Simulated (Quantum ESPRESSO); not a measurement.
# Energy-loss spectra of NaCl at finite momentum, part 2 of 2

What would EELS show for NaCl at finite q? The cell comes from an older database entry, whose edges can differ from later determinations, mostly by under a per cent.

Quantum ESPRESSO 7.5; DFT, PBE, plane waves with norm-conserving potentials (PseudoDojo), scalar-relativistic, Liouville-Lanczos linear response at finite momentum transfer.

So far. Step 2 (Ground state): There is a gap, 5.15 eV on this mesh (points off the mesh can give less).

The database entry behind the starting cell differs from later determinations by our own check (an axis about 0.4 % short against later determinations), so it need not match the best structure at ambient conditions.

**4. Loss function, TDDFT (continued)**

|q| = 0.30 Å⁻¹. The momentum lies along (1.00, 0.00, 0.00); sum at mesh points, not converged in k. Loss function −Im 1/ε(q,E), q = 0.30 Å⁻¹ against energy loss; read off at these points:

energy loss (eV), loss function −Im 1/ε(q,E), q = 0.30 Å⁻¹ and a bar from the least value:
```
      0.0       0.00 
      2.0       0.00 
      4.0       0.01 
      6.0       0.02 
      8.0       0.14 ####
     10.0       0.30 ########
     12.0       0.44 ###########
     14.0       0.68 ##################
     16.0       1.02 ##########################
     17.5       1.16 ##############################
     18.0       1.14 ##############################
     20.0       0.88 #######################
     22.0       0.62 ################
     24.0       0.50 #############
     26.0       0.45 ############
     28.0       0.42 ###########
     30.0       0.34 #########
     32.0       0.26 #######
     34.0       0.19 #####
     36.0       0.15 ####
     38.0       0.13 ###
     40.0       0.12 ###
```

The loss function −Im 1/ε(q,E), q = 0.30 Å⁻¹ has its highest peak at 17.5 eV.

**5. Loss function, RPA**

eels.in reads:

```
&lr_input
  prefix = 'x'
  outdir = './tmp'
  restart = .false.
/
&lr_control
  calculator = 'lanczos'
  itermax = 300
  q1 = 0.18974
  q2 = 0.0
  q3 = 0.0
  approximation = 'RPA_with_CLFE'
  pseudo_hermitian = .true.
/
```

spectrum.in reads:

```
&lr_input
  prefix = 'x'
  outdir = './tmp'
  eels = .true.
  itermax0 = 300
  itermax = 20000
  extrapolation = 'osc'
  epsil = 0.02205
  units = 1
  start = 0.0
  end = 40
  increment = 0.08
/
```

Run with:

```console
$ mpirun -n 4 turbo_eels.x -nk 4 -in eels.in
$ turbo_spectrum.x -in spectrum.in
```

What it wrote:

```text
[banner, memory and clock lines left out]

     IMPORTANT: XC functional enforced from input :
     Exchange-correlation= PBE
                           (   1   4   3   4   0   0   0)
     Any further DFT definition will be discarded

     G-vector sticks info

     I. Timrov, N. Vast, R. Gebauer, and S. Baroni,
     Electron energy loss and inelastic x-ray scattering cross sections
     from time-dependent density-functional perturbation theory
     Phys. Rev. B 88, 064301 (2013); ibid. 91, 139901 (2015).

     I. Timrov, N. Vast, R. Gebauer, and S. Baroni,
[...]
Lanczos iteration:    299
     alpha(00000299)=  0.000000
     beta (00000299)= 46.456071
     gamma(00000299)= 46.456071
     z1=       1  0.000000000000000E+00  0.000000000000000E+00

     Lanczos iteration:    300
     alpha(00000300)=  0.000000
     beta (00000300)= 46.920808
     gamma(00000300)= 46.920808
     z1=       1 -0.442953347675365E-02  0.137584222258434E-13
     End of Lanczos iterations

     Finished linear response calculation...

                                        0.00s GPU  (     150 calls)
                                        0.00s GPU  (    2700 calls)

     US routines

     EELS routines
                                        0.00s GPU  (     150 calls)
```

It took 2.4 min on 4 MPI ranks of Arm Neoverse V2, shared host; peak memory 0.18 GiB.

Read-outs, printed or worked out from the files:

| Property | Result |
| --- | --- |
| f-sum rule violated by | 59.38 % |
| centre of weight of the strongest loss peak in the window | 17.91 eV |

|q| = 0.30 Å⁻¹. The momentum lies along (1.00, 0.00, 0.00); sum at mesh points, not converged in k. The loss function −Im 1/ε(q,E), q = 0.30 Å⁻¹ by energy loss; read off at these points:

| energy loss (eV) | loss function −Im 1/ε(q,E), q = 0.30 Å⁻¹ |
| --- | --- |
| 0.0 | 0 |
| 1.0 | 0.00127 |
| 2.0 | 0.00264 |
| 3.0 | 0.00423 |
| 4.0 | 0.00628 |
| 5.0 | 0.00919 |
| 6.0 | 0.0141 |
| 7.0 | 0.0261 |
| 8.0 | 0.110 |
| 9.0 | 0.229 |
| 10.0 | 0.300 |
| 11.0 | 0.364 |
| 12.0 | 0.435 |
| 13.0 | 0.521 |
| 14.0 | 0.627 |
| 15.0 | 0.749 |
| 16.0 | 0.871 |
| 17.0 | 0.956 |
| 17.7 | 0.974 |
| 18.0 | 0.969 |
| 19.0 | 0.907 |
| 20.0 | 0.803 |
| 21.0 | 0.695 |
| 22.0 | 0.606 |
| 23.0 | 0.540 |
| 24.0 | 0.498 |
| 25.0 | 0.474 |
| 26.0 | 0.462 |
| 27.0 | 0.455 |
| 28.0 | 0.445 |
| 29.0 | 0.423 |
| 30.0 | 0.388 |
| 31.0 | 0.345 |
| 32.0 | 0.301 |
| 33.0 | 0.260 |
| 34.0 | 0.226 |
| 35.0 | 0.199 |
| 36.0 | 0.177 |
| 37.0 | 0.159 |
| 38.0 | 0.145 |
| 39.0 | 0.132 |
| 40.0 | 0.121 |

The centre of weight of the strongest loss peak goes from 17.7 to 17.9 eV, at about the same cost.

**6. Summary of results**

| Item | Value |
| --- | --- |
| centre of weight of the strongest loss peak in the window (loss function, TDDFT, q = 0.30 per Å) | 17.7 eV |
| centre of weight of the strongest loss peak in the window (loss function, RPA, q = 0.30 per Å) | 17.9 eV |

**Reading.** The centre of weight of the loss peak moves in “loss function, RPA” (+1 %). At q = 0.30 Å⁻¹ the loss function has distinct maxima near 17.5 eV. Heights and fine structure depend on the k-mesh and the broadening typed, and on the length of the Lanczos chain. The window ends at 40 eV, and stronger loss can lie above it. Excitons are missing, and the PBE gap shifts the onset of loss.

[Machine, clock, banner and «Message from routine» lines are left out of the logs.]

[Logs are printed without paths, hosts, clocks, repeated set-up lines and the standing remarks that a program may print on its own settings, such as how far it seeks lower states.]

[Hosts, paths, dates, database ids (printed as entryN), source tags and the programs' standing remarks are cut or masked in the printed files.]
